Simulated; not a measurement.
**Cost against accuracy in the optics of CdCl2 (model structure)**

How far do the settings move the optical read-outs of CdCl2 (model structure)? The structure is a model built here, which may or may not match a known phase.

Method: DFT, PBE, plane-wave PAW, default files, scalar-relativistic, independent-particle optical response without local fields.

## (1) The starting structure

The cell holds 3 atoms: 1 Cd and 2 Cl. Its edges and angles: a = 3.925 Å, b = 3.925 Å, c = 29.459 Å, α = 90.0°, β = 90.0°, γ = 90.0°. All Zn replaced by Cd in a single layer of ZnCl2. Vacuum lies along c. The height across the vacuum is the one that the program set for its solve, not the one typed.

Coordinates:

```cif
data_structure
_symmetry_space_group_name_H-M 'P 1'
_symmetry_Int_Tables_number 1
_cell_length_a 3.9247
_cell_length_b 3.9247
_cell_length_c 29.4590
_cell_angle_alpha 90.000
_cell_angle_beta 90.000
_cell_angle_gamma 90.000
_cell_volume 453.77
loop_
_atom_site_label
_atom_site_type_symbol
_atom_site_fract_x
_atom_site_fract_y
_atom_site_fract_z
_atom_site_occupancy
Cd1 Cd 0.00000 0.00000 0.31684 1
Cl2 Cl 0.50000 0.00000 0.36486 1
Cl3 Cl 0.00000 0.50000 0.26881 1
```

## (2) Relaxation

The structure was built or cut out here, so it is relaxed before any spectrum is computed.

This step: DFT, PBE, plane-wave PAW, default files, scalar-relativistic, relaxation.

input.yaml reads:

```yaml
crystal:
  lattice:
    - [3.92472393, 0.0, 0.0]
    - [0.0, 3.92472393, 0.0]
    - [0.0, 0.0, 18.6675]
  atoms:
    - { symbol: Cd, position: [0.0, 0.0, 0.5] }
    - { symbol: Cl, position: [0.5, 0.0, 0.57578716] }
    - { symbol: Cl, position: [0.0, 0.5, 0.42421284] }
  periodic: [true, true, false]
kpoints:
  mp_grid: { grid: [6, 6, 1] }
scf:
  occupations: { method: fermi_dirac, width: 0.05 }
hamiltonian:
  xc: pbe
  pseudopotentials: { kind: paw }
output:
  forces: true
  stress: true
relax:
  f_tol: 0.02
  max_steps: 50
  cell: {}
```

Run with:

```sh
dft run input.yaml --threads 4 --pin off --max-ram 8192MiB --backend cpu --events-out ev --progress --plain --runs-dir out
```

Numbers of over 12 decimals in the logs are rounded to 6 here.

Output:

```text
[...]
--- Relaxed structure (6 steps of the walk, 6 accepted, 1 SCFs on fresh bases) ---
  F+E_penalty+E_count = -10416.62395107 eV   max|allowed force component| = 8.621e-4 eV/Å   (the final SCF, on the basis selected at the relaxed cell)
  cell:  # Å, volume = 489.1405 Å³
    - [4.074812, 0, 0]
    - [0, 4.074812, 0.0]
    - [0, 0.0, 29.4590272372]
  atoms:
    - { symbol: Cd, position: [0, 0, 0.316838] }
    - { symbol: Cl, position: [0.5, 0, 0.366519] }
    - { symbol: Cl, position: [0, 0.5, 0.267157] }
[key lines of the parts left out:]
SCF converged after 6 iterations
Free energy (F): -10416.623951 eV
Fermi energy:    -6.083453 eV
P = ½ c Tr σ = 0.0045 N/m
```

Wall time 9.5 s (4 threads of Intel Xeon Platinum 8488C (Sapphire Rapids), shared host); peak memory 0.75 GiB; 35 s of CPU time.

With the open boundary the program solves in a cell lengthened to 29.5 Å along the normal; volumes below are of that cell.

The steps of the relaxation:

| step | energy less that of the first step (eV) | largest force component (eV/Å) | volume (Å³) |
| --- | --- | --- | --- |
| 1 | 0.0000 | 0.8315 | 453.77 |
| 2 | -0.1132 | 0.0461 | 462.77 |
| 3 | -0.1183 | 0.0110 | 468.81 |
| 4 | -0.1241 | 0.0499 | 483.61 |
| 5 | -0.1249 | 0.0261 | 488.45 |
| 6 | -0.1250 | 0.0009 | 489.14 |
| 7* | -0.1258 | 0.0009 | 489.14 |

Relaxation steps marked * repeat the geometry before them on a plane-wave basis chosen anew for their cell, so energy and pressure can jump there.

The run keeps the 8 symmetry operations that it works with, so distortions that break them were not tested.

| cell as run | before | after | change |
| --- | --- | --- | --- |
| a (Å) | 3.925 | 4.075 | +3.8 % |
| b (Å) | 3.925 | 4.075 | +3.8 % |

The atoms that moved most (Å, along periodic axes as changes of fractional coordinates times the final cell, across vacuum about the mean position):

| atom | dx | dy | dz | length |
| --- | --- | --- | --- | --- |
| Cl3 | 0.000 | 0.000 | -0.049 | 0.049 |
| Cl2 | 0.000 | 0.000 | 0.049 | 0.049 |

The relaxed structure:

```xyz
3
Lattice="4.0748 0.0000 0.0000 0.0000 4.0748 0.0000 0.0000 0.0000 29.4590" Properties=species:S:1:pos:R:3
Cd    0.0000    0.0000    9.3338
Cl    2.0374    0.0000   10.7973
Cl    0.0000    2.0374    7.8702
```

The relaxation ends with a largest force component of 8.6e-4 eV/Å.

## (3) Spectrum

With the density converged, the vertical transitions are summed over the zone.

This step: DFT, PBE, plane-wave PAW, default files, scalar-relativistic, independent-particle optical response without local fields.

input.yaml reads:

```yaml
crystal:
  lattice:
    - [4.074812197, 0.0, 0.0]
    - [0.0, 4.074812197, 0.0]
    - [0.0, 0.0, 17.93]
  atoms:
    - { symbol: Cd, position: [0.0, 0.0, 0.5] }
    - { symbol: Cl, position: [0.5, 0.0, 0.5816261657] }
    - { symbol: Cl, position: [0.0, 0.5, 0.4183738343] }
kpoints:
  mp_grid: { grid: [6, 6, 1] }
scf:
  occupations: { method: fixed }
hamiltonian:
  xc: pbe
  pseudopotentials: { kind: paw }
output:
  optics:
    e_range: [0, 15]
    de: 0.05
    sigma: 0.15
    nscf_kmesh: { grid: [14, 14, 1] }
    bands: { spectra_wanted_up_to: 15 }
```

Output:

```text
[...]
Crystal: 3 atoms, lattice volume = 297.711 Å³
Basis set: ecut = 420 eV, 5851 PW (Γ)
Bands: 21, of which v1, the nominal top of the filled ones, is band 17 counted from 1 (16 counted from 0)
[...]
k-points: 10 of 36
[...]
SCF 1 converged in 9 iterations: F = -10416.623977 eV  dr2 = 1.64e-12
[...]
SCF converged after 9 iterations
Free energy (F): -10416.623977 eV
[...]
Fermi energy:    -4.996745 eV
[...]
(head of the table of spectra)
# eps_inf(xx yy zz) = 1.728661 1.728661 1.700885
# eps_inf_bands = all
# eps_inf_summed_bands(xx yy zz) = 1.694556 1.694556 1.666759
# eps_inf_completed(xx yy zz) = 1.728661 1.728661 1.700885
# k_sum = mesh_cells
# eps2_relative_error = 0.0072
# eps_inf_relative_error = 0.0042
# f_sum_n_eff(xx yy zz) = 15.357730 15.357730 15.375419 of n_electrons = 34.000000
# f_sum_n_eff_momentum_only(xx yy zz) = 17.465691 17.465691 17.488923
# n_bands = 62
# n_bands_set_by = photon_energy
# valid_up_to_ev = 20.147779
# evaluated_top_ev = 122.950000
# all_electron_strengths = true
# band_completion = completed
# lanczos_steps = 8
# wanted_up_to_ev = 15.000000
# change_inside_cells = 0.0003 (estimated)
```

Wall time 23 s (4 threads); peak memory 1.2 GiB.

Read-outs, printed or worked out from the files:

| Quantity | Value |
| --- | --- |
| static polarisability along x | 1.040 Å |
| onset (0.5 % absorbance, or the direct gap if higher) | 3.645 eV |
| strongest absorbance peak | 10.30 eV |
| peak absorbance | 12.01 % |
| least direct gap on the mesh | 3.645 eV |
| bands summed | 62 |
| spectra valid up to | 20.15 eV |
| program's estimate of the k-sum error in Im epsilon | 0.72 % |
| electrons in the f-sum | 15.36 |

The absorbance of the free sheet, E ∥ x or y has structure finer than the step of the table below, so its rows give means over 0.5 eV, whole bins alone (the curve runs from 0 to 15 eV). Peaks (eV: height): 5.40: 5.92, 8.10: 10.6, 8.70: 8.32, 10.30: 12.0, 12.50: 7.35.

Table of absorbance of the free sheet, E ∥ x or y by photon energy; means over each step:

photon energy (eV), absorbance of the free sheet, E ∥ x or y (%) and a bar:
```
      3.0        0.0 
      3.5        0.3 #
      4.0        1.4 ####
      4.5        1.7 #####
      5.0        3.0 ########
      5.5        4.8 #############
      6.0        2.8 #######
      6.5        2.6 #######
      7.0        3.4 #########
      7.5        4.4 ############
      8.0        9.1 #########################
      8.5        7.5 ####################
      9.0        7.2 ###################
      9.5        6.5 ##################
     10.0        9.7 ##########################
     10.5       11.1 ##############################
     11.0        9.4 #########################
     11.5        6.4 #################
     12.0        5.4 ###############
     12.5        6.9 ###################
     13.0        5.3 ##############
     13.5        5.1 ##############
     14.0        4.6 #############
     14.5        4.2 ###########
```

## (4) Sum at the mesh points, 14×14×1

How good is the plain sum over mesh points?

Changes to input.yaml since step 3:

```diff
@@ -22,2 +22,3 @@
     nscf_kmesh: { grid: [14, 14, 1] }
+    kdotp_interpolation: "off"
     bands: { spectra_wanted_up_to: 15 }
```

Output:

```text
[...]
Crystal: 3 atoms, lattice volume = 297.711 Å³
Basis set: ecut = 420 eV, 5851 PW (Γ)
Bands: 21, of which v1, the nominal top of the filled ones, is band 17 counted from 1 (16 counted from 0)
[...]
k-points: 10 of 36
[...]
SCF 1 converged in 9 iterations: F = -10416.623977 eV  dr2 = 1.64e-12
[...]
SCF converged after 9 iterations
Free energy (F): -10416.623977 eV
[...]
Fermi energy:    -4.996745 eV
[...]
(head of the table of spectra)
# eps_inf(xx yy zz) = 1.728635 1.728635 1.700912
# eps_inf_bands = all
# eps_inf_summed_bands(xx yy zz) = 1.694531 1.694531 1.666787
# eps_inf_completed(xx yy zz) = 1.728635 1.728635 1.700912
# k_sum = mesh_points (output.optics.kdotp_interpolation: off)
# eps_inf_relative_error = 0.0010
# f_sum_n_eff(xx yy zz) = 15.354154 15.354154 15.379428 of n_electrons = 34.000000
# f_sum_n_eff_momentum_only(xx yy zz) = 17.462549 17.462549 17.491978
# n_bands = 62
# n_bands_set_by = photon_energy
# valid_up_to_ev = 20.147779
# evaluated_top_ev = 122.900000
# all_electron_strengths = true
# band_completion = completed
# lanczos_steps = 8
# wanted_up_to_ev = 15.000000
```

Run time: 16 s. Hardware: 4 threads; peak memory 1 GiB; 60 s of CPU time.

Numbers from this step:

- electrons in the f-sum: 15.35

The sum runs over mesh points 0.11 Å⁻¹ apart with no interpolation, so peaks are partly noise of the mesh and static values carry its error.

The absorbance of the free sheet has structure finer than the step of the table below, so its rows give means over 0.5 eV, whole bins alone (the curve runs from 0 to 15 eV). Peaks (eV: height): base run 5.40: 5.92, 8.10: 10.6, 8.70: 8.32, 10.30: 12.0, 12.50: 7.35; sum at the mesh points, 14×14×1 5.45: 5.81, 8.15: 10.9, 8.70: 8.21, 10.30: 11.9, 12.50: 7.41.

The runs together. Table of absorbance of the free sheet by photon energy; means over each step:

| photon energy (eV) | base run (%) | sum at the mesh points, 14×14×1 (%) |
| --- | --- | --- |
| 3.0 | 0 | 1.2e-5 |
| 3.5 | 0.347 | 0.339 |
| 4.0 | 1.40 | 1.41 |
| 4.5 | 1.72 | 1.72 |
| 5.0 | 2.99 | 2.99 |
| 5.5 | 4.79 | 4.77 |
| 6.0 | 2.76 | 2.80 |
| 6.5 | 2.64 | 2.65 |
| 7.0 | 3.40 | 3.39 |
| 7.5 | 4.39 | 4.39 |
| 8.0 | 9.15 | 9.15 |
| 8.5 | 7.46 | 7.43 |
| 9.0 | 7.19 | 7.21 |
| 9.5 | 6.46 | 6.43 |
| 10.0 | 9.68 | 9.69 |
| 10.5 | 11.1 | 11.0 |
| 11.0 | 9.38 | 9.39 |
| 11.5 | 6.35 | 6.38 |
| 12.0 | 5.39 | 5.35 |
| 12.5 | 6.90 | 6.89 |
| 13.0 | 5.27 | 5.28 |
| 13.5 | 5.13 | 5.13 |
| 14.0 | 4.61 | 4.61 |
| 14.5 | 4.21 | 4.24 |

The static polarisability stays at 1.04 Å and the least direct gap stays at 3.65 eV, in 68 % of the base run's time.

## (5) Norm-conserving files

Norm-conserving potentials need a higher cutoff and treat the core region otherwise than PAW, so they check the potentials.

This step: DFT, PBE, plane waves, norm-conserving files, scalar-relativistic, independent-particle optical response without local fields.

Changes to input.yaml since step 4:

```diff
@@ -15,3 +15,3 @@
   xc: pbe
-  pseudopotentials: { kind: paw }
+  pseudopotentials: { kind: nc }
 output:
@@ -22,3 +22,2 @@
     nscf_kmesh: { grid: [14, 14, 1] }
-    kdotp_interpolation: "off"
     bands: { spectra_wanted_up_to: 15 }
```

Output:

```text
[...]
Crystal: 3 atoms, lattice volume = 297.711 Å³
Basis set: ecut = 1071 eV, 23723 PW (Γ)
Bands: 21, of which v1, the nominal top of the filled ones, is band 17 counted from 1 (16 counted from 0)
[...]
k-points: 10 of 36
[...]
SCF 1 converged in 7 iterations: F = -5662.838211 eV  dr2 = 3.80e-8
[...]
SCF converged after 7 iterations
Free energy (F): -5662.838211 eV
[...]
Fermi energy:    -4.981969 eV
[...]
(head of the table of spectra)
# eps_inf(xx yy zz) = 1.730207 1.730207 1.702577
# eps_inf_bands = all
# eps_inf_summed_bands(xx yy zz) = 1.696404 1.696404 1.668799
# eps_inf_completed(xx yy zz) = 1.730207 1.730207 1.702577
# k_sum = mesh_cells
# eps2_relative_error = 0.0073
# eps_inf_relative_error = 0.0044
# f_sum_n_eff(xx yy zz) = 15.527940 15.527940 15.560672 of n_electrons = 34.000000
# f_sum_n_eff_momentum_only(xx yy zz) = 19.700261 19.700261 19.749203
# n_bands = 63
# n_bands_set_by = photon_energy
# valid_up_to_ev = 20.310961
# evaluated_top_ev = 123.100000
# band_completion = completed
# lanczos_steps = 12
# wanted_up_to_ev = 15.000000
# change_inside_cells = 0.0003 (estimated)
```

It took 93 s on 4 threads; peak memory 2.9 GiB.

Read-outs, printed or worked out from the files:

```
static polarisability along x                       : 1.042 Å
strongest absorbance peak                           : 10.31 eV
peak absorbance                                     : 12.10 %
bands summed                                        : 63
spectra valid up to                                 : 20.31 eV
program's estimate of the k-sum error in Im epsilon : 0.73 %
electrons in the f-sum                              : 15.53
```

The absorbance of the free sheet has structure finer than the step of the table below, so its rows give means over 0.5 eV, whole bins alone (the curve runs from 0 to 15 eV). Peaks (eV: height): base run 5.40: 5.92, 8.10: 10.6, 8.70: 8.32, 10.30: 12.0, 12.50: 7.35; norm-conserving files 5.40: 5.91, 8.15: 10.5, 8.70: 8.34, 10.30: 12.1, 12.50: 7.40.

The runs together. The absorbance of the free sheet by photon energy; means over each step:

| photon energy (eV) | base run (%) | norm-conserving files (%) |
| --- | --- | --- |
| 3.0 | 0 | 0 |
| 3.5 | 0.347 | 0.345 |
| 4.0 | 1.40 | 1.38 |
| 4.5 | 1.72 | 1.70 |
| 5.0 | 2.99 | 2.97 |
| 5.5 | 4.79 | 4.79 |
| 6.0 | 2.76 | 2.76 |
| 6.5 | 2.64 | 2.65 |
| 7.0 | 3.40 | 3.38 |
| 7.5 | 4.39 | 4.38 |
| 8.0 | 9.15 | 9.11 |
| 8.5 | 7.46 | 7.46 |
| 9.0 | 7.19 | 7.24 |
| 9.5 | 6.46 | 6.44 |
| 10.0 | 9.68 | 9.70 |
| 10.5 | 11.1 | 11.2 |
| 11.0 | 9.38 | 9.44 |
| 11.5 | 6.35 | 6.41 |
| 12.0 | 5.39 | 5.42 |
| 12.5 | 6.90 | 6.94 |
| 13.0 | 5.27 | 5.32 |
| 13.5 | 5.13 | 5.17 |
| 14.0 | 4.61 | 4.67 |
| 14.5 | 4.21 | 4.26 |

The static polarisability stays at 1.04 Å, the least direct gap stays at 3.65 eV, the onset stays at 3.65 eV and the strongest peak stays at 10.3 eV, at 4.0 times the base run's time.

## (6) The ladder

Times are for 4 threads of Intel Xeon Platinum 8488C (Sapphire Rapids), shared host. Results by setting:

| no. | run | static polarisability along x (Å) | least direct gap on the mesh (eV) | time | memory (GiB) |
| --- | --- | --- | --- | --- | --- |
| 1 | spectrum | 1.040 | 3.645 | 23 s | 1.2 |
| 2 | sum at the mesh points, 14×14×1 (k not converged) | 1.040 | 3.645 | 16 s | 1.0 |
| 3 | norm-conserving files | 1.042 | 3.645 | 93 s | 2.9 |

## (7) Outcome

```
static polarisability along x                         : 1.04 Å
onset (0.5 % absorbance, or the direct gap if higher) : 3.65 eV
strongest absorbance peak                             : 10.3 eV
peak absorbance                                       : 12.0 %
```

**Reading.** The static polarisability changes by under 1 % in “norm-conserving files” and “sum at the mesh points, 14×14×1”. Lines 0.15 eV wide carry a tail of absorption under the direct gap, past the threshold already at 3.60 eV. Excitons and phonon-assisted transitions are missing, and so are local fields; PBE gaps are as a rule too small, which pulls the onset down and the polarisability up. In the base run ε includes the program's bounded estimate of what the bands above those summed add. In the base run the cell is 17.9 Å high, and the in-plane polarisability is (ε − 1) times that height over 4π; a run in another cell uses its own height.

[Logs are printed without paths, hosts, clocks, repeated set-up lines and the standing remarks that a program may print on its own settings, such as how far it seeks lower states.]

[Hosts, paths, dates, database ids (printed as entryN), source tags and the programs' standing remarks are cut or masked in the printed files.]
